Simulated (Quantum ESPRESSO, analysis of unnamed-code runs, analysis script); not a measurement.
# V_O in Al2O3 (R-3c): levels and formation energies (Quantum ESPRESSO)

Aim: transition levels and formation energies of V_O in Al2O3 (R-3c), from a cell of 80 host atoms with 1 O taken out.

Method: Quantum ESPRESSO plane-wave DFT, PBEsol, GBRV 1.5 PBEsol potentials, in Quantum ESPRESSO 7.5.

### Step 1. Set-up

The cell holds 79 atoms: 32 Al and 47 O. Its edges and angles: a = 10.220 Å, b = 10.220 Å, c = 10.220 Å, α = 55.4°, β = 55.4°, γ = 55.4°. It derives from Al2O3 (space group R-3c). Nearest the centre at fractional (0.625, 0.278, 0.472): Al2 at 1.85 Å, Al41 at 1.85 Å, Al52 at 1.96 Å, Al53 at 1.96 Å, O79 at 2.52 Å, O16 at 2.52 Å, O57 at 2.61 Å, O18 at 2.61 Å.

Structure file:

```
CELL_PARAMETERS angstrom
4.74652 2.74041 8.62548
-4.74652 2.74041 8.62548
0.00000 -5.48081 8.62548
ATOMIC_POSITIONS crystal
Al 0.32397 0.32397 0.32397
Al 0.42603 0.42603 0.42603
Al 0.07397 0.07397 0.07397
Al 0.17603 0.17603 0.17603
O 0.22198 0.02802 0.37500
O 0.47198 0.12500 0.27802
O 0.02802 0.37500 0.22198
O 0.37500 0.22198 0.02802
O 0.12500 0.27802 0.47198
O 0.27802 0.47198 0.12500
Al 0.32397 0.32397 0.82397
Al 0.42603 0.42603 0.92603
Al 0.07397 0.07397 0.57397
Al 0.17603 0.17603 0.67603
O 0.22198 0.02802 0.87500
O 0.47198 0.12500 0.77802
O 0.02802 0.37500 0.72198
O 0.37500 0.22198 0.52802
O 0.12500 0.27802 0.97198
O 0.27802 0.47198 0.62500
Al 0.32397 0.82397 0.32397
Al 0.42603 0.92603 0.42603
Al 0.07397 0.57397 0.07397
Al 0.17603 0.67603 0.17603
O 0.22198 0.52802 0.37500
O 0.47198 0.62500 0.27802
O 0.02802 0.87500 0.22198
O 0.37500 0.72198 0.02802
O 0.12500 0.77802 0.47198
O 0.27802 0.97198 0.12500
Al 0.32397 0.82397 0.82397
Al 0.42603 0.92603 0.92603
Al 0.07397 0.57397 0.57397
Al 0.17603 0.67603 0.67603
O 0.22198 0.52802 0.87500
O 0.47198 0.62500 0.77802
O 0.02802 0.87500 0.72198
O 0.37500 0.72198 0.52802
O 0.12500 0.77802 0.97198
O 0.27802 0.97198 0.62500
Al 0.82397 0.32397 0.32397
Al 0.92603 0.42603 0.42603
Al 0.57397 0.07397 0.07397
Al 0.67603 0.17603 0.17603
O 0.72198 0.02802 0.37500
O 0.97198 0.12500 0.27802
O 0.52802 0.37500 0.22198
O 0.87500 0.22198 0.02802
O 0.77802 0.47198 0.12500
Al 0.82397 0.32397 0.82397
Al 0.92603 0.42603 0.92603
Al 0.57397 0.07397 0.57397
Al 0.67603 0.17603 0.67603
O 0.72198 0.02802 0.87500
O 0.97198 0.12500 0.77802
O 0.52802 0.37500 0.72198
O 0.87500 0.22198 0.52802
O 0.62500 0.27802 0.97198
O 0.77802 0.47198 0.62500
Al 0.82397 0.82397 0.32397
Al 0.92603 0.92603 0.42603
Al 0.57397 0.57397 0.07397
Al 0.67603 0.67603 0.17603
O 0.72198 0.52802 0.37500
O 0.97198 0.62500 0.27802
O 0.52802 0.87500 0.22198
O 0.87500 0.72198 0.02802
O 0.62500 0.77802 0.47198
O 0.77802 0.97198 0.12500
Al 0.82397 0.82397 0.82397
Al 0.92603 0.92603 0.92603
Al 0.57397 0.57397 0.57397
Al 0.67603 0.67603 0.67603
O 0.72198 0.52802 0.87500
O 0.97198 0.62500 0.77802
O 0.52802 0.87500 0.72198
O 0.87500 0.72198 0.52802
O 0.62500 0.77802 0.97198
O 0.77802 0.97198 0.62500
```

Screening for the image-charge correction: ε∞ = (3.30, 3.30, 3.26) along x, y and z, ε0 = (9.71, 9.71, 11.85) along x, y and z, from a response run on this crystal (DFPT, PBEsol, ph.x of Quantum ESPRESSO) at that run's own cell.

The relaxed host is scaled by −0.7 % along all axes; the dielectric constants are those of the unstrained host.

The cell's shortest repeat is 9.5 Å.

### Step 2. Quantum ESPRESSO: the charge states

Each charge needs its own total energy at its own relaxed structure. These runs start from structures relaxed at a lower cutoff in the same cell. A uniform background keeps charged cells neutral.

Method: Quantum ESPRESSO plane-wave DFT, PBEsol, GBRV 1.5 PBEsol potentials. One state in full; the table below says how the others differ.

Input file pw.in:

```
&CONTROL
  calculation = 'relax'
  prefix = 'pwscf'
  outdir = './tmp'
  pseudo_dir = './pseudo'
  tprnfor = .true.
  disk_io = 'low'
  nstep = 70
  forc_conv_thr = 0.00097
  etot_conv_thr = 0.0001
/
&SYSTEM
  ibrav = 0
  nat = 79
  ntyp = 2
  ecutwfc = 40
  ecutrho = 324
  nbnd = 192
  occupations = 'fixed'
  tot_charge = 2
  nosym = .true.
/
&ELECTRONS
  conv_thr = 8d-08
  electron_maxstep = 100
  mixing_beta = 0.5
/
&IONS
  ion_dynamics = 'bfgs'
/
ATOMIC_SPECIES
Al    26.9815 al_pbesol_v1.uspp.F.UPF
O     15.9990 o_pbesol_v1.2.uspp.F.UPF
CELL_PARAMETERS angstrom
   4.7465214800    2.7404055066    8.6254806356
  -4.7465214800    2.7404055066    8.6254806356
   0.0000000000   -5.4808110134    8.6254806356
ATOMIC_POSITIONS crystal
Al     0.3218790611    0.3215920891    0.3212676508
Al     0.3973957993    0.4457463874    0.4184228038
[... 13 atom lines left out ...]
O      0.4789226912    0.1300509940    0.7644123803
[... 1 atom line left out ...]
O      0.3800902714    0.2252207820    0.5264705258
[... 22 atom lines left out ...]
Al     0.8531252788    0.3312197524    0.3039063298
[... 3 atom lines left out ...]
O      0.7180765674    0.0367944807    0.3778307661
[... 1 atom line left out ...]
O      0.5283500732    0.3752423241    0.2288103044
[... 4 atom lines left out ...]
Al     0.5680226130    0.0556455694    0.5841438235
Al     0.6823486413    0.1655144964    0.6940242499
[... 2 atom lines left out ...]
O      0.5323402087    0.3718931224    0.7127412479
O      0.8703339804    0.2231991600    0.5243940486
[... 6 atom lines left out ...]
O      0.7222953832    0.5210042521    0.3742563671
[... 14 atom lines left out ...]
O      0.7715373311    0.9852733444    0.6195781852
K_POINTS crystal
1
0.25 0.25 0.25 1.0
```

Input file pp_potential.in:

```
&INPUTPP
  prefix = 'pwscf'
  outdir = './tmp'
  filplot = 'potential.dat'
  plot_num = 11
/
&PLOT
  nfile = 1
  filepp(1) = 'potential.dat'
  iflag = 3
  output_format = 6
  fileout = 'potential.cube'
/
```

The run is started by

```bash
$ OMP_NUM_THREADS=1 mpirun -n 4 pw.x -in pw.in > pw.out
$ OMP_NUM_THREADS=1 mpirun -n 4 pp.x -in pp_potential.in > pp_potential.out
```

The log of the run:

```text
[shortened: banners, details of potentials and solvers, and blank lines are left out]
     one sub-group per band group will be used
     scalapack distributed-memory algorithm (size of sub-group:  2*  2 procs)
     bravais-lattice index     =            0
     lattice parameter (alat)  =      19.3121  a.u.
     unit-cell volume          =    4542.7772 (a.u.)^3
     number of atoms/cell      =           79
     number of atomic types    =            2
     number of electrons       =       376.00
     number of Kohn-Sham states=          192
     kinetic-energy cutoff     =      40.0000  Ry
     charge density cutoff     =     324.0000  Ry
     scf convergence threshold =      8.0E-08
     mixing beta               =       0.5000
     number of iterations used =            8  plain     mixing
     energy convergence thresh.=      1.0E-04
     force convergence thresh. =      9.7E-04
     Exchange-correlation= SLA  PW   PSX  PSC
                           (   1   4  10   8   0   0   0)
     nstep                     =           70
     crystal axes: (cart. coord. in units of alat)
               a(1) = (   0.464457   0.268155   0.844022 )
               a(2) = (  -0.464457   0.268155   0.844022 )
               a(3) = (   0.000000  -0.536309   0.844022 )
     PseudoPot. # 1 for Al read from file:
     al_pbesol_v1.uspp.F.UPF
     Pseudo is Ultrasoft + core correction, Zval =  3.0
[...]
PseudoPot. # 2 for O  read from file:
     o_pbesol_v1.2.uspp.F.UPF
     Pseudo is Ultrasoft + core correction, Zval =  6.0
[...]
atomic species   valence    mass     pseudopotential
     Al                3.00    26.98150     Al( 1.00)
[...]
k = 0.0000 0.0000 0.2962 ( 19404 PWs)   bands (ev):
   -11.5642 -11.0469 -10.6771 -10.6042 -10.5283 -10.5037 -10.4571 -10.4419
[...]
highest occupied, lowest unoccupied level (ev):     7.5667   11.2294
!    total energy              =   -1740.19799915 Ry
     estimated scf accuracy    <          6.1E-09 Ry
[...]
convergence has been achieved in  10 iterations
     Forces acting on atoms (cartesian axes, Ry/au):
     atom    1 type  1   force =     0.00007059    0.00007498    0.00014433
[...]
Total force =     0.010755     Total SCF correction =     0.000092
[...]
number of scf cycles    =   1
     number of bfgs steps    =   0
     energy             new  =   -1740.1979991524 Ry
     new trust radius        =       0.0023731064 bohr
[...]
ATOMIC_POSITIONS (crystal)
Al               0.3218883605        0.3215935191        0.3212657763
[...]
Self-consistent Calculation
[...]
k = 0.0000 0.0000 0.2962 ( 19404 PWs)   bands (ev):
   -11.5630 -11.0455 -10.6750 -10.6023 -10.5260 -10.5021 -10.4547 -10.4407
[...]
highest occupied, lowest unoccupied level (ev):     7.5657   11.2219
!    total energy              =   -1740.19814563 Ry
[...]
convergence has been achieved in   6 iterations
     Forces acting on atoms (cartesian axes, Ry/au):
     atom    1 type  1   force =     0.00007313    0.00005157    0.00002474
[...]
Total force =     0.003287     Total SCF correction =     0.000032
[...]
bfgs converged in   3 scf cycles and   2 bfgs steps
[...]
End of BFGS Geometry Optimization
     Final energy             =   -1740.1981456338 Ry
[...]
ATOMIC_POSITIONS (crystal)
Al               0.3219063964        0.3215895022        0.3212651903
[...]
JOB DONE.
```

Run time: 2.4 min. Hardware: 4 MPI ranks of Arm Neoverse V2, shared host; peak memory 2.4 GiB; 9.7 min of CPU time.

The runs, on 4 MPI ranks of Arm Neoverse V2, shared host:

```
charge  moment held (μB)                k-points  occupations    outcome  force calls  largest force component (eV/Å)     time
    +2           no spin  one point at (¼, ¼, ¼)        fixed  converged            3                           0.020  2.4 min
     0           no spin  one point at (¼, ¼, ¼)        fixed  converged            3                           0.012  2.4 min
    +1                 1  one point at (¼, ¼, ¼)        fixed  converged            3                           0.019    5 min
```

### Step 3. Corrections and levels

A charged cell interacts with its periodic copies and the background. The energy of a point charge, screened by the host's static dielectric constant, removes the leading part. The potential at far atoms (Gaussian weight of 0.7 Å), less the host's and less the model's, gives a shift, which enters times the charge.

The host is the defect-free supercell at the same k-points; band edges come from the unit cell, dense mesh. Chemical potentials: Al (fcc) and O (O2 molecule), in the same program.

Quantum ESPRESSO, by state, in eV:

```csv
charge,moment (μB),"energy over the host, electrons at the valence top",point-charge term,shift at far sites,its spread,correction
+2,0,437.723,0.915,-0.198,0.081,0.518
0,0,443.238,0.000,-0.106,0.019,0.000
+1,1,440.457,0.229,-0.153,0.033,0.076
```

Potentials at atomic sites for charge +2, some of the atoms:

```
atom  distance from the model charge, at the starting site (Å)  potential less the host's (eV)  point-charge model (eV)
 Al2                                                     2.120                          -0.573                   -0.417
 O79                                                     2.412                          -0.128                   -0.253
 O47                                                     2.649                          -0.167                   -0.218
 O46                                                     2.854                          -0.135                   -0.102
Al63                                                     3.559                          -0.040                    0.036
  O7                                                     3.875                          -0.557                    0.073
Al32                                                     4.173                          -0.121                    0.110
Al13                                                     4.312                          -0.001                    0.109
  O8                                                     4.491                          -0.122                    0.124
 O27                                                     4.576                          -0.001                    0.147
 O19                                                     4.729                           0.016                    0.115
 O17                                                     4.798                          -0.035                    0.140
 O69                                                     5.028                          -0.034                    0.152
 O68                                                     5.098                          -0.007                    0.118
Al24                                                     5.258                          -0.030                    0.184
 O75                                                     5.370                          -0.162                    0.152
```

Levels between the charges obtained, the lowest state of each, in eV from the valence top:

```csv
level,corrected,uncorrected
(+2/+1),2.292,2.734
(+1/0),2.705,2.781
```

Limit set by the element alone; other compounds of these elements are not counted. Chemical potentials from the elements' reference states: Al 0.00 eV, O -5.16 eV. Formation energies (Al-rich), with the Fermi level at the valence top and at the conduction bottom (gap 6.25 eV):

| charge | at valence top (eV) | at conduction bottom (eV) | correction included (eV) |
| --- | --- | --- | --- |
| +2 | -3.37 | 9.12 | 0.52 |
| +1 | -1.08 | 5.17 | 0.08 |
| 0 | 1.63 | 1.63 | 0.00 |

```
Fermi level (eV)  lowest formation energy (eV)
            0.00                         -3.37
            0.57                         -2.24
            1.13                         -1.10
            1.70                          0.03
            2.27                          1.17
            2.84                          1.63
            3.41                          1.63
            3.98                          1.63
            4.54                          1.63
            5.11                          1.63
            5.68                          1.63
            6.25                          1.63
```

Limit set by the element alone; other compounds of these elements are not counted. Chemical potentials from the elements' reference states: O 0.00 eV, Al -7.74 eV. Formation energy by charge state (O-rich; gap 6.25 eV):

```csv
charge,at valence top (eV),at conduction bottom (eV),correction included (eV)
+2,1.79,14.28,0.52
+1,4.08,10.33,0.08
0,6.79,6.79,0.00
```

Fermi level (eV), lowest formation energy (eV) and a bar from the least value:
```
     0.00       1.79 
     0.57       2.93 #######
     1.13       4.06 ##############
     1.70       5.20 ####################
     2.27       6.33 ###########################
     2.84       6.79 ##############################
     3.41       6.79 ##############################
     3.98       6.79 ##############################
     4.54       6.79 ##############################
     5.11       6.79 ##############################
     5.68       6.79 ##############################
     6.25       6.79 ##############################
```

### Step 4. What came out

| Item | Value |
| --- | --- |
| gap of the host | 6.25 eV |
| level (plus 2/plus 1) | 2.29 eV above the valence top |
| level (plus 1/0) | 2.71 eV above the valence top |
| formation energy at charge plus 2, Fermi level at the valence top, the exchanged atoms from their elements | 1.79 eV |
| formation energy at charge plus 1, Fermi level at the valence top, the exchanged atoms from their elements | 4.08 eV |
| formation energy at charge 0, Fermi level at the valence top, the exchanged atoms from their elements | 6.79 eV |

In words: With Quantum ESPRESSO, V_O has (+2/+1) at 2.29 and (+1/0) at 2.71 eV above the valence top, in a gap of 6.25 eV (charges 0 to +2 were run). The largest correction, 0.518 eV at charge +2, is 0.915 eV from the point charge and -0.397 eV from the shift. The cell is strained by -0.70 % along each axis, and the dielectric constants are those of the unstrained crystal. The potential shift scatters over the far sites; times the charge that is up to 0.16 eV, a measure of how far the corrections hold. Under Al-rich conditions the lowest formation energy of the charges run is negative for Fermi levels from 0.00 to 1.69 eV. The elemental reference is the O2 molecule, taken at 0 K, with no correction of the binding and no zero-point energy. What this leaves open: one k-point off the zone centre stands for the whole zone; PBEsol makes the gap too small and tends to spread out bound carriers.

[Logs are printed without paths, hosts, clocks, repeated set-up lines and the standing remarks that a program may print on its own settings, such as how far it seeks lower states.]

[Hosts, paths, dates, database ids (printed as entryN), source tags and the programs' standing remarks are cut or masked in the printed files.]

[Where a table of states has a column of steps, it counts the stored structures, which are thinned; the runs took as many ionic steps or more.]

[For some hosts the program warned that the k-mesh of the response run may be too coarse for force constants and the static dielectric constant; such warnings are not shown here.]
